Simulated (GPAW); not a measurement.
# Cost against accuracy in the optics of BaF2 (Frankdicksonite)

Aim: to see which settings the spectrum of BaF2 (Frankdicksonite) depends on, and what each costs.

Calculated with GPAW 26.7.0; DFT, LDA, plane-wave PAW (GPAW data sets), scalar-relativistic, RPA, optical limit.

Most raw output is cut from this account.

### 1. Starting point

It takes space group Fm-3m (No. 225, cubic). Conventional cell: a = 6.200 Å, b = 6.200 Å, c = 6.200 Å, α = 90.00°, β = 90.00°, γ = 90.00°. Nearest to Ba lie 8 F at 2.68 Å. Nearest to F lie 4 Ba at 2.68 Å. Farther neighbours and most contacts between anions are not listed.

### 2. Ground state

First the ground state: is it a metal or has it a gap?

This step: DFT, LDA, plane-wave PAW (GPAW data sets), scalar-relativistic, ground state (GPAW 26.7.0).

Input file gs.py:

```python
from ase import Atoms
from ase.dft.bandgap import bandgap
from gpaw import GPAW, PW, FermiDirac

atoms = Atoms(['Ba', 'F', 'F'],
              cell=[[0.000000000000, 3.100050000000, 3.100050000000],
                    [3.100050000000, 0.000000000000, 3.100050000000],
                    [3.100050000000, 3.100050000000, 0.000000000000]],
              scaled_positions=[[0.000000000000, 0.000000000000, 0.000000000000],
                                [0.750000000000, 0.750000000000, 0.750000000000],
                                [0.250000000000, 0.250000000000, 0.250000000000]],
              pbc=[True, True, True])
atoms.calc = GPAW(mode=PW(500), xc='LDA', kpts={'size': (6, 6, 6), 'gamma': True},
                  occupations=FermiDirac(0.05), maxiter=150, txt='gs.txt')
print('energy (eV)', atoms.get_potential_energy())
print('Fermi level (eV)', atoms.calc.get_fermi_level())
print('valence electrons', atoms.calc.get_number_of_electrons())
print('gap (eV)', bandgap(atoms.calc, output=None)[0])
print('direct gap (eV)', bandgap(atoms.calc, direct=True, output=None)[0])
atoms.calc.write('gs.gpw')
```

Run with:

```bash
OMP_NUM_THREADS=1 python gs.py
```

Run time: 7.8 s. Hardware: 1 thread of Arm Neoverse V1, shared host; peak memory 0.14 GiB.

Numbers from this step:

```
energy                 : -18.31 eV
Fermi energy           : 3.683 eV
gap on the k-mesh      : 6.420 eV
direct gap on the mesh : 6.491 eV
electrons              : 24
```

There is a gap, 6.42 eV on this mesh (points off the mesh can give less), so no carriers' term is needed.

### 3. Bands for the response

The response needs many more empty bands than the density does.

This step: DFT, LDA, plane-wave PAW (GPAW data sets), scalar-relativistic, bands at fixed density (GPAW 26.7.0).

Input file nscf.py:

```python
from ase.dft.bandgap import bandgap
from gpaw import GPAW, FermiDirac

calc = GPAW('gs.gpw').fixed_density(kpts={'size': (8, 8, 8), 'gamma': True}, nbands=62, convergence={'bands': 56},
                                    occupations=FermiDirac(0.001), txt='nscf.txt')
print('gap (eV)', bandgap(calc, output=None)[0])
print('direct gap (eV)', bandgap(calc, direct=True, output=None)[0])
print('top band over the Fermi level (eV)', min(calc.get_eigenvalues(kpt=k)[55] for k in range(len(calc.get_ibz_k_points()))) - calc.get_fermi_level())
calc.write('full.gpw', mode='all')
```

Run with:

```bash
OMP_NUM_THREADS=1 python nscf.py
```

Run time: 95 s. Hardware: 1 thread; peak memory 0.2 GiB.

This step gave:

```
gap on the k-mesh : 6.404 eV
```

### 4. Dielectric function, RPA

Transitions between filled and empty bands, summed over the zone, give the optical response, so mesh, band count and broadening shape it.

The induced potential is part of this response.

This step: DFT, LDA, plane-wave PAW (GPAW data sets), scalar-relativistic, RPA, optical limit (GPAW 26.7.0).

Input file df.py:

```python
from gpaw.response.df import DielectricFunction

df = DielectricFunction('full.gpw', frequencies={'type': 'nonlinear', 'domega0': 0.03, 'omega2': 8},
                        ecut=50,
                        eta=0.15,
                        nbands=56,
                        txt='df.txt')
for direction in ['x']:
    df.get_dielectric_function(xc='RPA', direction=direction, filename=f'df_{direction}.csv')
```

Run with:

```bash
OMP_NUM_THREADS=1 python df.py
```

Run time: 13 s. Hardware: 1 thread; peak memory 0.31 GiB.

Read-outs, printed or worked out from the files:

| Item | Value |
| --- | --- |
| electronic dielectric constant ε∞, mean over x, y and z (by symmetry where fewer were run) | 2.316 |
| main peak of Im epsilon, first axis | 9.684 eV |

Values under the direct gap are tails of Lorentzian lines. Im ε, E ∥ x against photon energy; read off at these points:

```csv
photon energy (eV),"Im ε, E ∥ x"
0.000,0
0.250,6.9e-4
0.500,0.00138
0.750,0.00209
1.000,0.00281
1.250,0.00356
1.500,0.00433
1.750,0.00514
2.000,0.00600
2.250,0.00691
2.500,0.00789
2.750,0.00895
3.000,0.0101
3.250,0.0114
3.500,0.0128
3.750,0.0144
4.000,0.0162
4.250,0.0183
4.500,0.0207
4.750,0.0236
5.000,0.0272
5.250,0.0317
5.500,0.0375
5.750,0.0458
6.000,0.0588
6.250,0.0858
6.500,0.155
6.750,0.290
7.000,0.439
7.250,0.455
7.500,0.752
7.750,0.851
8.000,0.993
8.250,1.02
8.500,1.10
8.750,1.51
9.000,1.62
9.250,2.72
9.500,3.37
9.684,3.94
9.750,3.82
10.000,3.03
10.250,2.96
10.500,3.09
10.750,2.27
11.000,1.89
11.250,1.50
11.500,1.51
11.750,2.19
11.866,2.34
12.000,2.18
12.250,1.61
12.500,1.37
12.750,1.01
13.000,0.674
13.250,0.567
13.500,0.512
13.750,0.760
```

The most distinct maxima of the Im ε, E ∥ x lie at 9.68 and 11.87 eV, the highest at 9.68 eV. 

### 5. Scissors of 0.4 eV

A scissors shift moves all empty bands up rigidly, as a cheap stand-in for the quasiparticle correction.

Changes to df.py since step 4:

```diff
@@ -6,2 +6,3 @@
                         nbands=56,
+                        eshift=0.4,
                         txt='df.txt')
```

Run with:

```bash
OMP_NUM_THREADS=1 python df.py
```

Wall time 13 s (1 thread); peak memory 0.31 GiB.

Numbers from this step:

| Property | Result |
| --- | --- |
| electronic dielectric constant ε∞, mean over x, y and z (by symmetry where fewer were run) | 2.278 |
| main peak of Im epsilon, first axis | 10.08 eV |

The Im ε has structure finer than the step of the table below, so its rows give means over 0.25 eV, whole bins alone (the curve runs from 0 to 14.0 eV). Peaks (eV: height): base run 9.684: 3.94, 11.866: 2.34; scissors of 0.4 eV 10.096: 3.94, 12.261: 2.34.

The runs together. The Im ε by photon energy; means over each step:

```csv
photon energy (eV),base run,scissors of 0.4 eV
0.25,6.9e-4,6.2e-4
0.50,0.00139,0.00123
0.75,0.00209,0.00186
1.00,0.00282,0.00251
1.25,0.00356,0.00316
1.50,0.00433,0.00385
1.75,0.00515,0.00456
2.00,0.00601,0.00531
2.25,0.00692,0.00610
2.50,0.00789,0.00694
2.75,0.00896,0.00786
3.00,0.0101,0.00883
3.25,0.0114,0.00990
3.50,0.0128,0.0111
3.75,0.0144,0.0124
4.00,0.0162,0.0138
4.25,0.0183,0.0155
4.50,0.0208,0.0174
4.75,0.0237,0.0196
5.00,0.0272,0.0222
5.25,0.0317,0.0254
5.50,0.0376,0.0292
5.75,0.0460,0.0342
6.00,0.0592,0.0409
6.25,0.0882,0.0508
6.50,0.153,0.0681
6.75,0.302,0.111
7.00,0.432,0.190
7.25,0.464,0.397
7.50,0.743,0.408
7.75,0.853,0.565
8.00,0.983,0.829
8.25,1.02,0.870
8.50,1.13,1.05
8.75,1.49,0.987
9.00,1.69,1.31
9.25,2.66,1.52
9.50,3.40,2.01
9.75,3.71,2.99
10.00,3.05,3.69
10.25,2.97,3.43
10.50,3.00,2.95
10.75,2.31,3.06
11.00,1.88,2.75
11.25,1.52,2.11
11.50,1.56,1.72
11.75,2.15,1.46
12.00,2.16,1.78
12.25,1.65,2.26
12.50,1.35,1.96
12.75,1.00,1.50
13.00,0.693,1.24
13.25,0.570,0.850
13.50,0.528,0.641
13.75,0.761,0.529
```

ε∞ goes from 2.32 to 2.28 and the main peak goes from 9.68 to 10.1 eV, at about the same cost with the bands' step included (this step alone took 13 s, against 13 s).

### 6. Scissors of 0.8 eV

The gap is opened by hand; the transitions move up and the static response falls.

Changes to df.py since step 5:

```diff
@@ -6,3 +6,3 @@
                         nbands=56,
-                        eshift=0.4,
+                        eshift=0.8,
                         txt='df.txt')
```

Run with:

```bash
OMP_NUM_THREADS=1 python df.py
```

Run time: 13 s. Hardware: 1 thread; peak memory 0.31 GiB.

Read-outs, printed or worked out from the files:

| Property | Result |
| --- | --- |
| electronic dielectric constant ε∞, mean over x, y and z (by symmetry where fewer were run) | 2.243 |
| main peak of Im epsilon, first axis | 10.49 eV |

The Im ε has structure finer than the step of the table below, so its rows give means over 0.5 eV, whole bins alone (the curve runs from 0 to 14.0 eV). Peaks (eV: height): base run 9.68: 3.94, 11.87: 2.34; scissors of 0.8 eV 10.52: 3.90, 12.67: 2.34.

The runs together. Im ε against photon energy; means over each step:

```csv
photon energy (eV),base run,scissors of 0.8 eV
0.5,0.00139,0.00111
1.0,0.00282,0.00224
1.5,0.00434,0.00344
2.0,0.00601,0.00473
2.5,0.00791,0.00616
3.0,0.0101,0.00779
3.5,0.0128,0.00970
4.0,0.0162,0.0120
4.5,0.0208,0.0149
5.0,0.0274,0.0186
5.5,0.0379,0.0238
6.0,0.0610,0.0315
6.5,0.160,0.0451
7.0,0.411,0.0855
7.5,0.717,0.278
8.0,0.968,0.475
8.5,1.17,0.837
9.0,1.82,1.02
9.5,3.40,1.39
10.0,3.14,2.42
10.5,2.87,3.56
11.0,1.87,3.01
11.5,1.65,2.49
12.0,2.09,1.62
12.5,1.34,1.99
13.0,0.719,1.77
13.5,0.564,1.08
```

ε∞ goes from 2.32 to 2.24 and the main peak goes from 9.68 to 10.5 eV, at about the same cost with the bands' step included (this step alone took 13 s, against 13 s).

### 7. Scissors of 1.2 eV

Changes to df.py since step 6:

```diff
@@ -6,3 +6,3 @@
                         nbands=56,
-                        eshift=0.8,
+                        eshift=1.2,
                         txt='df.txt')
```

Run with:

```bash
OMP_NUM_THREADS=1 python df.py
```

The job ended after 13 s (1 thread; peak memory 0.31 GiB).

Numbers from this step:

- electronic dielectric constant ε∞, mean over x, y and z (by symmetry where fewer were run): 2.209
- main peak of Im epsilon, first axis: 10.88 eV

The Im ε has structure finer than the step of the table below, so its rows give means over 0.5 eV, whole bins alone (the curve runs from 0 to 14.0 eV). Peaks (eV: height): base run 9.68: 3.94, 11.87: 2.34; scissors of 1.2 eV 10.88: 3.93, 13.08: 2.34.

The runs together. Im ε against photon energy; means over each step:

```csv
photon energy (eV),base run,scissors of 1.2 eV
0.5,0.00139,1.0e-3
1.0,0.00282,0.00202
1.5,0.00434,0.00309
2.0,0.00601,0.00424
2.5,0.00791,0.00550
3.0,0.0101,0.00692
3.5,0.0128,0.00855
4.0,0.0162,0.0105
4.5,0.0208,0.0129
5.0,0.0274,0.0159
5.5,0.0379,0.0198
6.0,0.0610,0.0253
6.5,0.160,0.0338
7.0,0.411,0.0496
7.5,0.717,0.105
8.0,0.968,0.335
8.5,1.17,0.539
9.0,1.82,0.886
9.5,3.40,1.04
10.0,3.14,1.50
10.5,2.87,2.77
11.0,1.87,3.50
11.5,1.65,3.01
12.0,2.09,2.26
12.5,1.34,1.54
13.0,0.719,2.12
13.5,0.564,1.61
```

ε∞ goes from 2.32 to 2.21 and the main peak goes from 9.68 to 10.9 eV, at about the same cost with the bands' step included (this step alone took 13 s, against 13 s).

### 8. Scissors of 1.6 eV

Changes to df.py since step 7:

```diff
@@ -6,3 +6,3 @@
                         nbands=56,
-                        eshift=1.2,
+                        eshift=1.6,
                         txt='df.txt')
```

Run with:

```bash
OMP_NUM_THREADS=1 python df.py
```

Wall time 13 s (1 thread); peak memory 0.31 GiB.

Read-outs, printed or worked out from the files:

| Quantity | Value |
| --- | --- |
| electronic dielectric constant ε∞, mean over x, y and z (by symmetry where fewer were run) | 2.178 |
| main peak of Im epsilon, first axis | 11.29 eV |

The Im ε has structure finer than the step of the table below, so its rows give means over 0.25 eV, whole bins alone (the curve runs from 0 to 14.0 eV). Peaks (eV: height): base run 9.684: 3.94, 11.866: 2.34; scissors of 1.6 eV 11.252: 3.90, 13.512: 2.32.

The runs together. Table of Im ε by photon energy; means over each step:

```csv
photon energy (eV),base run,scissors of 1.6 eV
0.25,6.9e-4,4.5e-4
0.50,0.00139,9.0e-4
0.75,0.00209,0.00136
1.00,0.00282,0.00182
1.25,0.00356,0.00230
1.50,0.00433,0.00278
1.75,0.00515,0.00329
2.00,0.00601,0.00381
2.25,0.00692,0.00435
2.50,0.00789,0.00492
2.75,0.00896,0.00553
3.00,0.0101,0.00617
3.25,0.0114,0.00685
3.50,0.0128,0.00759
3.75,0.0144,0.00838
4.00,0.0162,0.00924
4.25,0.0183,0.0102
4.50,0.0208,0.0112
4.75,0.0237,0.0124
5.00,0.0272,0.0137
5.25,0.0317,0.0151
5.50,0.0376,0.0168
5.75,0.0460,0.0187
6.00,0.0592,0.0209
6.25,0.0882,0.0236
6.50,0.153,0.0269
6.75,0.302,0.0309
7.00,0.432,0.0362
7.25,0.464,0.0432
7.50,0.743,0.0541
7.75,0.853,0.0743
8.00,0.983,0.126
8.25,1.02,0.220
8.50,1.13,0.424
8.75,1.49,0.416
9.00,1.69,0.624
9.25,2.66,0.848
9.50,3.40,0.900
9.75,3.71,1.06
10.00,3.05,1.01
10.25,2.97,1.39
10.50,3.00,1.55
10.75,2.31,2.23
11.00,1.88,3.13
11.25,1.52,3.75
11.50,1.56,3.28
11.75,2.15,2.94
12.00,2.16,3.09
12.25,1.65,2.60
12.50,1.35,2.04
12.75,1.00,1.65
13.00,0.693,1.48
13.25,0.570,1.91
13.50,0.528,2.26
13.75,0.761,1.86
```

ε∞ goes from 2.32 to 2.18 and the main peak goes from 9.68 to 11.3 eV, at about the same cost with the bands' step included (this step alone took 13 s, against 13 s).

### 9. Scissors of 2 eV

Changes to df.py since step 8:

```diff
@@ -6,3 +6,3 @@
                         nbands=56,
-                        eshift=1.6,
+                        eshift=2.0,
                         txt='df.txt')
```

Run with:

```bash
OMP_NUM_THREADS=1 python df.py
```

The job ended after 13 s (1 thread; peak memory 0.31 GiB).

Numbers from this step:

```
electronic dielectric constant ε∞, mean over x, y and z (by symmetry where fewer were run) : 2.148
main peak of Im epsilon, first axis                                                        : 11.68 eV
```

The Im ε has structure finer than the step of the table below, so its rows give means over 0.5 eV, whole bins alone (the curve runs from 0 to 14.0 eV). Peaks (eV: height): base run 9.68: 3.94, 11.87: 2.34; scissors of 2 eV 11.71: 3.92.

The runs together. Im ε against photon energy; means over each step:

```csv
photon energy (eV),base run,scissors of 2 eV
0.5,0.00139,8.2e-4
1.0,0.00282,0.00165
1.5,0.00434,0.00252
2.0,0.00601,0.00345
2.5,0.00791,0.00444
3.0,0.0101,0.00555
3.5,0.0128,0.00679
4.0,0.0162,0.00822
4.5,0.0208,0.00991
5.0,0.0274,0.0120
5.5,0.0379,0.0145
6.0,0.0610,0.0178
6.5,0.160,0.0222
7.0,0.411,0.0287
7.5,0.717,0.0392
8.0,0.968,0.0623
8.5,1.17,0.162
9.0,1.82,0.413
9.5,3.40,0.717
10.0,3.14,0.970
10.5,2.87,1.18
11.0,1.87,1.83
11.5,1.65,3.40
12.0,2.09,3.15
12.5,1.34,2.88
13.0,0.719,1.88
13.5,0.564,1.66
```

ε∞ goes from 2.32 to 2.15 and the main peak goes from 9.68 to 11.7 eV, at about the same cost with the bands' step included (this step alone took 13 s, against 13 s).

### 10. Runs side by side

Times include the step that made the bands; memory is that of the last step alone.

Times are for 1 thread of Arm Neoverse V1, shared host. The runs compared:

```csv
no.,run,"electronic dielectric constant ε∞, mean over x, y and z (by symmetry where fewer were run)","main peak of Im epsilon, first axis (eV)",time,memory (GiB)
1,"dielectric function, RPA",2.316,9.684,1.8 min,0.31
2,scissors of 0.4 eV,2.278,10.08,1.8 min,0.31
3,scissors of 0.8 eV,2.243,10.49,1.8 min,0.31
4,scissors of 1.2 eV,2.209,10.88,1.8 min,0.31
5,scissors of 1.6 eV,2.178,11.29,1.8 min,0.31
6,scissors of 2 eV,2.148,11.68,1.8 min,0.31
```

### 11. What came out

| Quantity | Value |
| --- | --- |
| electronic dielectric constant ε∞, mean over x, y and z (by symmetry where fewer were run) (RPA) | 2.32 |
| main peak of Im epsilon, first axis | 9.68 eV |

What this shows: ε∞ moves most in “scissors of 2 eV” (-7 %), “scissors of 1.6 eV” (-6 %) and “scissors of 1.2 eV” (-5 %). On the mesh the gap is 6.40 eV and the least direct gap 6.49 eV, so on this mesh the band edges lie at different points. Across the runs of step 10 the electronic dielectric constant ε∞, mean over x, y and z (by symmetry where fewer were run) runs from 2.15 (scissors of 2 eV) to 2.32 (dielectric function, RPA). Excitons and phonon-assisted transitions are missing; LDA gaps are as a rule too small, which pulls the onset down and ε∞ up. Spin-orbit coupling is left out although heavy atoms are present. The sum runs over mesh points, so small or evenly spaced maxima can still be ripples of the mesh. In this version of GPAW the matrix elements of the optical limit are incomplete, which can lower ε − 1 by up to a tenth where first-row anions or d states rule, and shift it by more in d metals.

[Machine, clock and banner lines and Python warnings are left out of the logs.]

[Logs are printed without paths, hosts, clocks, repeated set-up lines and the standing remarks that a program may print on its own settings, such as how far it seeks lower states.]

[Hosts, paths, dates, database ids (printed as entryN), source tags and the programs' standing remarks are cut or masked in the printed files.]
